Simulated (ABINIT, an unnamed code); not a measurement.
Two runs on CsBH4 (F-43m).

Symmetry: F-43m, No. 216, cubic system. Conventional cell: a = 7.332 Å, b = 7.332 Å, c = 7.332 Å, α = 90.00°, β = 90.00°, γ = 90.00°. Nearest to Cs lie 12 H at 3.12 Å and 6 B at 3.67 Å. Nearest to B lie 4 H at 1.23 Å and 6 Cs at 3.67 Å. Nearest to H lie 1 B at 1.23 Å and 3 H at 2.00 Å and 3 Cs at 3.12 Å. Farther neighbours are not listed.

```cif
data_structure
_symmetry_space_group_name_H-M 'P 1'
_symmetry_Int_Tables_number 1
_cell_length_a 5.1845
_cell_length_b 5.1845
_cell_length_c 5.1845
_cell_angle_alpha 60.000
_cell_angle_beta 60.000
_cell_angle_gamma 60.000
_cell_volume 98.54
loop_
_atom_site_label
_atom_site_type_symbol
_atom_site_fract_x
_atom_site_fract_y
_atom_site_fract_z
_atom_site_occupancy
Cs1 Cs 0.00000 0.00000 0.00000 1
B2 B 0.50000 0.50000 0.50000 1
H3 H 0.59662 0.59662 0.59662 1
H4 H 0.21014 0.59662 0.59662 1
H5 H 0.59662 0.59662 0.21014 1
H6 H 0.59662 0.21014 0.59662 1
```

The cell and positions are those that the Materials Project relaxed with its own functionals (PBE, PBE+U or r2SCAN), kept fixed. Spin-orbit coupling is left out unless a run names it.

The first (ABINIT, G0W0 on LDA, norm-conserving files, 2×2×2 mesh, 73 bands, screening to 114.3 eV, Godby-Needs plasmon pole) moved the gap on the mesh from 5.30 eV to 8.00 eV.

Q: What gap does the second give (ABINIT, G0W0 on LDA, norm-conserving files, 2×2×2 mesh, 73 bands, screening to 114.3 eV, Engel-Farid plasmon pole)?

8.08 eV, that is +0.08 eV from the first. These two treatments agree here; that need not hold for other pole counts or grids.

In the G0W0 run levels were corrected at 2 k points alone, so a gap called «on the mesh» is the least over those, and an edge elsewhere would be missed.

The 2×2×2 mesh is coarse for this cell, which bears on the long-range parts of exchange and screening.

Measured cost of this study's runs, whether or not they are used above (ABINIT, LDA, CsBH4, 6 atoms, cutoff 34 Ha), all on 1 thread of Arm Neoverse V2, shared host:

| run | k-mesh | bands | screening cutoff | frequencies | runs | wall time |
| --- | --- | --- | --- | --- | --- | --- |
| SCF | 6×6×6 | – | – | – | 1 | 61 s |
| states at fixed density | 2×2×2 | 184 | – | – | 1 | 2 min |
| screening | 2×2×2 | 73 | 4.2 Ha | plasmon pole | 1 | 10 s |
| G0W0 self-energy | 2×2×2 | 73 | 4.2 Ha | plasmon pole | 2 | 6.2 to 12 s each |

Each time is that of one step. Some steps read the files of earlier runs, which need not all be listed here.

[Paths, hosts, dates, memory and timing lines, banners, echoed tables and standing remarks are left out of the program output.]

[Logs are printed without paths, hosts, clocks, repeated set-up lines and the standing remarks that a program may print on its own settings, such as how far it seeks lower states.]

[Runs of the session that timed out or met a known fault of the program may be left out.]

[Hosts, paths, dates, database ids (printed as entryN), source tags and the programs' standing remarks are cut or masked in the printed files.]

[G0W0 gaps are taken among the corrected bands and points alone; a level outside them can change the order at an edge.]

[Where the unnamed code stands beside ABINIT at settings called matched, ABINIT's density can come from a denser mesh and the files from another edition; pairs whose starting gaps differed by over 0.03 eV were left out, so agreement reads better than it is.]
